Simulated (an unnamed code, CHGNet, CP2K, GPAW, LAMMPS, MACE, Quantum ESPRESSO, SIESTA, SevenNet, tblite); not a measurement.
# Liquid 54SiO2-18Na2O-14BaO-14ZnO (mol %) at 2500 K (76 atoms) in GPAW

How do the settings of GPAW change the result for liquid 54SiO2-18Na2O-14BaO-14ZnO (mol %) at 2500 K (76 atoms)? A plane-wave run serves as the yardstick.

Program: GPAW 26.7.0. Level of theory: the method is named at each step. Results are calculated unless marked as measured.

### 1. The starting structure

The cell holds 76 atoms: 15 Si, 10 Na, 4 Ba, 4 Zn and 43 O. Its edges and angles: a = 10.948 Å, b = 10.948 Å, c = 10.948 Å, α = 90.0°, β = 90.0°, γ = 90.0°. 76 atoms (15 Si, 10 Na, 4 Ba, 4 Zn, 43 O) placed at random at 3.23 g/cm³, melted at 4000 K for 10 ps at fixed volume with the Morse and Coulomb pair potential with partial charges (Pedone, Malavasi, Menziani, Cormack and Segre, J. Phys. Chem. B 110, 11780 (2006)). Snapshot at the end of a hold of 10 ps at 2500 K and zero pressure.

The yardstick, on the same geometry:

- method: Kohn-Sham DFT, PBE, PAW, plane waves (unnamed code); cutoff 420 eV, Γ point, fermi-dirac smearing of 0.05 eV; PAW set soft_2
- r.m.s. force component: 3.188 eV/Å
- longest force: 16.76 eV/Å
- pressure: 5.418 GPa
- gap (highest filled to lowest empty level): 0.2513 eV
- SCF cycles: 15
- time: 10 s on 8 threads of Arm Neoverse V2, shared host
- CPU time: 72 s

### 2. PBE, LCAO dzp, h 0.18 Å

Method: Kohn-Sham DFT, PBE, PAW, atomic orbitals (dzp).

Contents of run.py:

```python
import numpy as np
from ase.io import read
from gpaw import GPAW, FermiDirac

atoms = read("structure.xyz")
atoms.calc = GPAW(
    mode="lcao",
    basis="dzp",
    h=0.18,
    xc="PBE",
    kpts={"size": (1, 1, 1), "gamma": True},
    occupations=FermiDirac(0.05),
    maxiter=200,
    symmetry={"point_group": False},
    txt="gpaw.txt",
)
energy = atoms.get_potential_energy(force_consistent=True)
forces = atoms.get_forces()
print(f"energy {energy:.6f} eV")
print("forces (eV/A)")
for i, (a, f) in enumerate(zip(atoms, forces)):
    print(f"{i:4d} {a.symbol:2s} {f[0]:10.5f} {f[1]:10.5f} {f[2]:10.5f}")
print(f"Fermi level {atoms.calc.get_fermi_level():.4f} eV")
for k in range(len(atoms.calc.get_ibz_k_points())):
    for s in range(atoms.calc.get_number_of_spins()):
        e = atoms.calc.get_eigenvalues(kpt=k, spin=s)
        n = np.searchsorted(e, atoms.calc.get_fermi_level())
        print(f"k {k} spin {s} levels about the Fermi level:", np.round(e[max(n - 6, 0):n], 4).tolist(), "|", np.round(e[n:n + 6], 4).tolist())
```

Contents of structure.xyz:

```xyz
76
Lattice="10.94803 0.00000 0.00000 0.00000 10.94803 0.00000 0.00000 0.00000 10.94803" Properties=species:S:1:pos:R:3 pbc="T T T"
Si 3.71905 2.64680 0.98806
Si 9.59737 5.17951 0.53339
Si 5.08667 7.51276 3.65774
Si 5.86935 1.84726 8.52414
Si 9.42713 7.36419 9.33035
Si 10.03934 0.48237 2.13782
Si 10.74407 6.97050 2.96560
Si 1.59491 9.52895 1.97667
Si 2.78014 9.66645 4.59981
Si 4.81637 0.16685 10.50102
Si 0.63422 2.21282 0.18524
Si 3.15993 8.59924 10.47518
Si 10.24714 1.15578 5.45059
Si 1.76975 6.81471 8.64391
Si 4.04836 4.74017 3.23733
Na 0.83982 2.52987 7.66198
Na 0.46507 9.27791 8.23894
Na 7.52206 10.65659 8.61687
Na 6.65783 8.32839 7.31832
Na 9.05752 10.03672 7.14107
Na 9.39954 6.14305 5.58568
Na 2.61789 0.42128 7.84985
Na 8.12705 9.29389 4.76820
Na 8.27682 0.57882 0.14013
Na 7.38532 8.01571 1.67691
Ba 5.75450 5.14689 9.31798
Ba 7.84492 2.50403 2.22869
Ba 5.69834 0.14375 3.42016
Ba 1.17002 3.52330 3.55231
Zn 4.89793 3.43954 5.58218
Zn 3.43505 5.46799 0.33205
Zn 6.88073 2.31080 6.23655
Zn 1.95751 6.96722 5.40121
O 4.19156 3.42126 2.28201
O 0.54423 10.48559 1.55112
O 3.81397 9.93961 10.11248
O 10.63612 10.81249 6.32095
O 5.78505 8.38729 2.53502
O 5.57912 2.97721 7.63362
O 8.69394 10.92329 2.20450
O 10.68966 3.99045 10.84391
O 5.91851 7.59399 5.05514
O 0.77304 1.36259 9.82816
O 4.62346 1.25125 0.87398
O 2.10334 2.25354 1.05484
O 5.31286 5.82829 3.22321
O 3.73109 8.33123 3.78758
O 10.02763 1.73187 1.12633
O 9.42001 7.87842 3.31725
O 0.17692 6.87854 8.40064
O 2.52451 6.03269 7.70117
O 9.18824 8.94290 9.53146
O 1.94612 10.39220 3.33718
O 10.25327 5.78341 1.88919
O 3.84101 3.68839 10.77396
O 4.51354 1.33194 9.23236
[... 16 atom lines left out ...]
O 2.00261 6.44313 10.28261
O 6.97543 2.36390 9.62814
O 0.92171 8.09311 2.32460
O 9.27681 6.35358 10.58904
```

The run is started by

```sh
OMP_NUM_THREADS=1 python run.py > output.txt
```

Output:

```text
energy -437.147897 eV
forces (eV/A)
   0 Si   -0.88482   -1.10760   -1.24350
   1 Si   10.02725   -2.96762    1.27386
   2 Si    2.47170   -0.20855    0.99055
   3 Si    3.45751   -6.68473    7.21933
   4 Si   -0.14446   -1.19513   -4.00822
   5 Si   13.66997   -0.99313    2.88236
   6 Si   -6.56902    9.72508  -12.75103
   7 Si   -0.12625   -5.03152    4.87133
   8 Si   -1.44437   -4.36350   -3.36777
   9 Si    1.53510    2.15034   -2.00630
  10 Si   -2.55734    3.38578    0.01631
  11 Si   -6.26067   -1.83190   -0.73911
  12 Si    2.29376   -2.40895   -2.63898
  13 Si   -4.31155    0.96682    9.42599
  14 Si    0.54129    3.96954   -4.47035
  15 Na   -0.41902    0.56816    1.19233
  16 Na   -0.13425    0.36382   -0.25021
  17 Na    1.59473   -1.22563    2.54639
  18 Na   -1.40082   -0.74238   -0.55177
  19 Na   -0.34613   -0.60384    0.38324
  20 Na    0.03853    0.48099    0.05539
  21 Na    0.91953   -0.80452    0.03269
  22 Na    0.58322   -0.79804   -1.56345
  23 Na   -0.34466   -0.56155   -1.88648
[...]
68 O    -1.06424   -0.72918    3.95420
  69 O     2.27138    3.84896    0.55146
  70 O    -1.32537    1.16199    0.97962
  71 O   -10.27761   -5.58222    2.95102
  72 O    -0.41280   -2.52405    0.78291
  73 O     0.31570    0.42565    0.11545
  74 O    -1.21178   -1.85260    0.55227
  75 O    -0.64216    6.04276   -4.66339
Fermi level 3.0900 eV
k 0 spin 0 levels about the Fermi level: [2.0604, 2.1137, 2.2284, 2.4842, 2.6184, 2.9693] | [3.2106, 3.8778, 4.2924, 4.6053, 4.7783, 4.8538]
```

gpaw.txt:

```text
Input parameters:
  mode=LCAO(),
  basis={'default': 'dzp'},
  h=0.18,
  kpts=MonkhorstPack(size=(1, 1, 1), gamma=True),
  maxiter=200,
  occupations=Occupations(name='fermi-dirac', width=0.05, fixmagmom=False),
  symmetry=Symmetry(point_group=False),
  xc=XC(name='PBE')
Unit cell  # Å
| periodic |         x |         y |         z |   lengths |    angles |
|----------|-----------|-----------|-----------|-----------|-----------|
|      yes | 10.948030 |  0.000000 |  0.000000 | 10.948030 | 90.000000 |
|      yes |  0.000000 | 10.948030 |  0.000000 | 10.948030 | 90.000000 |
|      yes |  0.000000 |  0.000000 | 10.948030 | 10.948030 | 90.000000 |
Number of symmetries: 1
Symmetry operations  # r_c * U_cc + t_c -> r_c
|   | kind |            matrix            |
|---|------|------------------------------|
| 0 |  E   |  1, 0, 0,  0, 1, 0,  0, 0, 1 |
BZ-sampling:
  Number of BZ points: 1
  Number of IBZ points: 1
  Monkhorst-Pack size: [1, 1, 1]
  Monkhorst-Pack shift: [0, 0, 0]
[... lines left out ...]
  Fermi-Dirac:
[... lines left out ...]
xc functional:
  name: PBE with 2 nearest neighbor stencil
interpolation: tri-quintic # 5. degree polynomial
convergence criteria:
- Maximum [total energy] change in last 3 cyles: 0.0005 eV / valence electron
- Maximum integral of absolute [dens]ity change: 0.0001 electrons / valence electron
- Maximum integral of absolute [eigenst]ate change: 4e-08 eV^2 / valence electron
maximum number of iterations: 200
SCF iterations
|iter     |      energy | eigst |  dens |
|---------|-------------|-------|-------|
|iter:   1| -494.196681 |      c|       |
|iter:   2| -479.129042 |      c| -0.86 |
|iter:   3| -438.879101 |      c| -0.91 |
|iter:   4| -447.853707 |      c| -1.42 |
[...]
|iter:   9| -437.305518 |      c| -2.53 |
|iter:  10| -437.123568 |      c| -2.71 |
|iter:  11| -437.129869c|      c| -3.12 |
|iter:  12| -437.108262c|      c| -3.27 |
|iter:  13| -437.203148c|      c| -2.92 |
|iter:  14| -437.110412c|      c| -2.91 |
|iter:  15| -437.127190c|      c| -3.37 |
|iter:  16| -437.115340c|      c| -3.47 |
|iter:  17| -437.119448c|      c| -4.01c|
Converged in 17 steps
Energy contributions relative to reference atoms: (reference = -1330794.594335)
Energy contributions:
  Kinetic:         675.576095
  Coulomb:        -564.130236
  Zero:              7.779947
  External:          0.000000
  Xc:             -556.316806
  Entropy:          -0.056898
  Spinorbit:         0.000000
  ----------------------------
  Free energy:    -437.147897
  Extrapolated:   -437.119448
dipole moment: (45.850257, -4.575303, 41.550352)  # |e|*Ang
Fermi level: 3.090
Eigenvalues  # (at kpt = [0.000, 0.000, 0.000])
| band index |      eig [eV] | occ [0-2] |
|------------|---------------|-----------|
|          0 |       -26.030 |     2.000 |
|        ... |               |           |
|        230 |         1.798 |     2.000 |
|        231 |         1.914 |     2.000 |
[...]
|        245 |         5.267 |     0.000 |
|        ... |               |           |
|        289 |         9.309 |     0.000 |
Gap: 0.241 eV
Transition (v -> c):
  (s=0, k=0, n=237, [0.00, 0.00, 0.00]) -> (s=0, k=0, n=238, [0.00, 0.00, 0.00])
No difference between direct/indirect transitions
```

Banners, paths, timers and routine set-up lines are dropped from the logs unmarked, and long logs keep their key lines alone; longer cuts are marked.

Compared with the plane-wave run:

```yaml
r_m_s_force_component: 3.573 eV/Å
r_m_s_difference_of_force_components: 496.5 meV/Å
longest_difference_of_force_vectors: 2094 meV/Å
force_difference_over_r_m_s_force: 15.57 %
slope_of_forces_against_the_reference_s: 1.116
correlation_of_force_components: 0.9957
spacing_of_highest_filled_and_lowest_empty_level: 0.2413 eV
gap_difference: -0.01 eV
```

Length of the force difference by element (eV/Å):

```csv
element,atoms,mean,most
Ba,4,0.25,0.44
Na,10,0.11,0.35
O,43,0.95,2.1
Si,15,0.76,1.4
Zn,4,0.18,0.24
```

Levels nearest the highest filled one (eV from it): -0.91, -0.86, -0.74, -0.49, -0.35, 0.00, 0.24, 0.91, 1.32, 1.64, 1.81, 1.88.

Local excerpt of 9 atoms (numbers count through the whole input) about Ba26, one of the 4 Ba atoms; x, y, z are measured from there.

```csv
atom,x,y,z,distance (Å),Fx,Fy,Fz (eV/Å)
Ba26,0.00,0.00,0.00,0.00,0.84,-0.24,0.25
O39,-0.18,-2.17,-1.68,2.75,-3.29,10.39,-7.47
O55,-1.91,-1.46,1.46,2.81,1.46,1.61,-3.14
O74,1.22,-2.78,0.31,3.05,0.32,0.43,0.12
Zn31,-2.32,0.32,1.96,3.05,-2.70,2.68,0.24
O62,-1.59,2.38,1.34,3.16,7.27,-7.11,0.64
O60,2.42,1.86,-1.18,3.27,1.15,-0.53,0.50
Si4,0.11,-3.30,-0.79,3.40,3.46,-6.68,7.22
O72,2.53,-0.51,2.45,3.56,-10.28,-5.58,2.95
```

Atoms are counted from 1 here, from 0 in the log.

Forces lie 16 % from the reference's.

### 3. PBE, grid h 0.18 Å

Method: Kohn-Sham DFT, PBE, PAW, finite differences on a real-space grid.

run.py: that of step 2 with these lines changed.

```diff
@@ -3,2 +3,3 @@
 from gpaw import GPAW, FermiDirac
+from ase.parallel import parprint as print
 
@@ -6,4 +7,3 @@
 atoms.calc = GPAW(
-    mode="lcao",
-    basis="dzp",
+    mode="fd",
     h=0.18,
@@ -14,2 +14,3 @@
     symmetry={"point_group": False},
+    nbands=295,
     txt="gpaw.txt",
```

structure.xyz is that of step 2.

The run is started by

```sh
OMP_NUM_THREADS=1 mpirun -np 2 gpaw python run.py > output.txt
```

Output:

```text
energy -478.903618 eV
forces (eV/A)
   0 Si   -0.87692   -0.98676   -1.16635
   1 Si    9.73083   -2.80493    1.33151
   2 Si    2.68184    0.01394    0.98220
   3 Si    3.32174   -6.50116    7.00233
   4 Si   -0.49702   -1.02742   -3.92428
   5 Si   13.36611   -0.60669    2.80573
[...]
73 O    -0.00795    0.24356   -0.20068
  74 O    -1.32923   -1.61411    0.59227
  75 O    -0.38614    5.91277   -4.80546
Fermi level 3.0472 eV
k 0 spin 0 levels about the Fermi level: [1.9402, 1.9913, 2.1832, 2.3405, 2.4538, 2.9228] | [3.1716, 3.8698, 4.226, 4.5622, 4.7379, 4.8309]
```

gpaw.txt:

```text
Input parameters:
  mode=FD(),
  h=0.18,
  kpts=MonkhorstPack(size=(1, 1, 1), gamma=True),
  maxiter=200,
  nbands=295,
  occupations=Occupations(name='fermi-dirac', width=0.05, fixmagmom=False),
[... lines left out ...]
  Converge bands: occupied
[... lines left out ...]
  Fermi-Dirac:
[... lines left out ...]
convergence criteria:
- Maximum [total energy] change in last 3 cyles: 0.0005 eV / valence electron
[... lines left out ...]
Converged in 38 steps
[... lines left out ...]
  Free energy:    -478.903618
[... lines left out ...]
Fermi level: 3.047
[... lines left out ...]
|        ... |               |           |
|        230 |         1.663 |     2.000 |
|        231 |         1.785 |     2.000 |
[...]
|        245 |         5.251 |     0.000 |
|        ... |               |           |
|        294 |        10.078 |     0.000 |
Gap: 0.249 eV
Transition (v -> c):
  (s=0, k=0, n=237, [0.00, 0.00, 0.00]) -> (s=0, k=0, n=238, [0.00, 0.00, 0.00])
No difference between direct/indirect transitions
```

Against the reference:

* r.m.s. force component: 3.429 eV/Å
* r.m.s. difference of force components: 275.8 meV/Å
* longest difference of force vectors: 1440 meV/Å
* force difference over r.m.s. force: 8.651 %
* slope of forces against the reference's: 1.075
* correlation of force components: 0.9992
* gap (highest filled to lowest empty level): 0.2488 eV
* gap difference: -0.0025 eV

Against the first run (16 %), the force difference from the reference is 8.7 % (38 SCF steps against 17).

### 4. revPBE, LCAO dzp, h 0.18 Å

Method: Kohn-Sham DFT, revPBE, PAW, atomic orbitals (dzp).

run.py: that of step 3 with these lines changed.

```diff
@@ -3,3 +3,2 @@
 from gpaw import GPAW, FermiDirac
-from ase.parallel import parprint as print
 
@@ -7,5 +6,6 @@
 atoms.calc = GPAW(
-    mode="fd",
+    mode="lcao",
+    basis="dzp",
     h=0.18,
-    xc="PBE",
+    xc="revPBE",
     kpts={"size": (1, 1, 1), "gamma": True},
@@ -14,3 +14,2 @@
     symmetry={"point_group": False},
-    nbands=295,
     txt="gpaw.txt",
```

structure.xyz is that of step 3.

The run is started by

```sh
OMP_NUM_THREADS=1 python run.py > output.txt
```

Output:

```text
energy -415.515790 eV
forces (eV/A)
   0 Si   -0.89180   -1.14503   -1.26203
   1 Si   10.13237   -2.99890    1.28521
   2 Si    2.48419   -0.20278    1.02331
   3 Si    3.50289   -6.73221    7.32696
   4 Si   -0.10448   -1.22764   -4.05073
   5 Si   13.80467   -1.00968    2.90910
   6 Si   -6.65196    9.81858  -12.84258
   7 Si   -0.10453   -5.09975    4.90564
   8 Si   -1.43616   -4.37447   -3.43851
   9 Si    1.55132    2.15371   -2.00919
  10 Si   -2.58836    3.45036    0.02555
  11 Si   -6.34595   -1.95647   -0.76629
  12 Si    2.31707   -2.43838   -2.65779
  13 Si   -4.29836    0.92149    9.60421
  14 Si    0.53047    4.04790   -4.54200
  15 Na   -0.37561    0.62451    1.27101
  16 Na   -0.15133    0.42281   -0.25553
  17 Na    1.71765   -1.28186    2.58999
  18 Na   -1.49920   -0.70583   -0.53737
  19 Na   -0.42465   -0.66616    0.41822
  20 Na    0.00993    0.44758    0.07743
  21 Na    0.90387   -0.81640    0.01281
  22 Na    0.57957   -0.78858   -1.56683
  23 Na   -0.32262   -0.56614   -1.96832
[...]
68 O    -1.40568   -0.61831    3.92236
  69 O     2.29541    4.02589    0.56009
  70 O    -1.50558    1.19692    1.31150
  71 O   -10.50429   -5.63703    2.99654
  72 O    -0.68313   -2.43562    0.68909
  73 O     0.43260    0.47993    0.16325
  74 O    -1.20657   -1.89830    0.52604
  75 O    -0.69272    6.11721   -4.68123
Fermi level 3.3398 eV
k 0 spin 0 levels about the Fermi level: [2.2322, 2.293, 2.4591, 2.6544, 2.7999, 3.214] | [3.4657, 4.133, 4.536, 4.8534, 5.0324, 5.1058]
```

gpaw.txt:

```text
Input parameters:
  mode=LCAO(),
  basis={'default': 'dzp'},
  h=0.18,
  kpts=MonkhorstPack(size=(1, 1, 1), gamma=True),
  maxiter=200,
  occupations=Occupations(name='fermi-dirac', width=0.05, fixmagmom=False),
  symmetry=Symmetry(point_group=False),
  xc=XC(name='revPBE')
Unit cell  # Å
| periodic |         x |         y |         z |   lengths |    angles |
[... lines left out ...]
  Fermi-Dirac:
[... lines left out ...]
convergence criteria:
- Maximum [total energy] change in last 3 cyles: 0.0005 eV / valence electron
[... lines left out ...]
Converged in 17 steps
[... lines left out ...]
  Free energy:    -415.515790
  Extrapolated:   -415.489213
dipole moment: (45.945109, -4.551964, 41.510652)  # |e|*Ang
Fermi level: 3.340
Eigenvalues  # (at kpt = [0.000, 0.000, 0.000])
| band index |      eig [eV] | occ [0-2] |
|------------|---------------|-----------|
|          0 |       -25.975 |     2.000 |
|        ... |               |           |
|        230 |         1.959 |     2.000 |
|        231 |         2.084 |     2.000 |
[...]
|        245 |         5.499 |     0.000 |
|        ... |               |           |
|        289 |         9.577 |     0.000 |
Gap: 0.252 eV
Transition (v -> c):
  (s=0, k=0, n=237, [0.00, 0.00, 0.00]) -> (s=0, k=0, n=238, [0.00, 0.00, 0.00])
No difference between direct/indirect transitions
```

Numbers from this run, and their distance from the reference:

* r.m.s. force component: 3.628 eV/Å
* r.m.s. difference of force components: 563.5 meV/Å
* longest difference of force vectors: 2212 meV/Å
* force difference over r.m.s. force: 17.67 %
* slope of forces against the reference's: 1.132
* correlation of force components: 0.9946
* gap (highest filled to lowest empty level): 0.2517 eV
* gap difference: 0.0004 eV

Against the first run (16 %), the force difference from the reference is 18 %; the model has changed, so this is no error of the program alone.

[end of part 1 of 2]

[Also dropped from logs without a mark: logging warnings of Python, and SIESTA's first energy breakdown and zero terms.]

[Logs are printed without paths, hosts, clocks, repeated set-up lines and the standing remarks that a program may print on its own settings, such as how far it seeks lower states.]

[Hosts, paths, dates, database ids (printed as entryN), source tags and the programs' standing remarks are cut or masked in the printed files.]

[This study's Quantum ESPRESSO runs used version 7.5.]
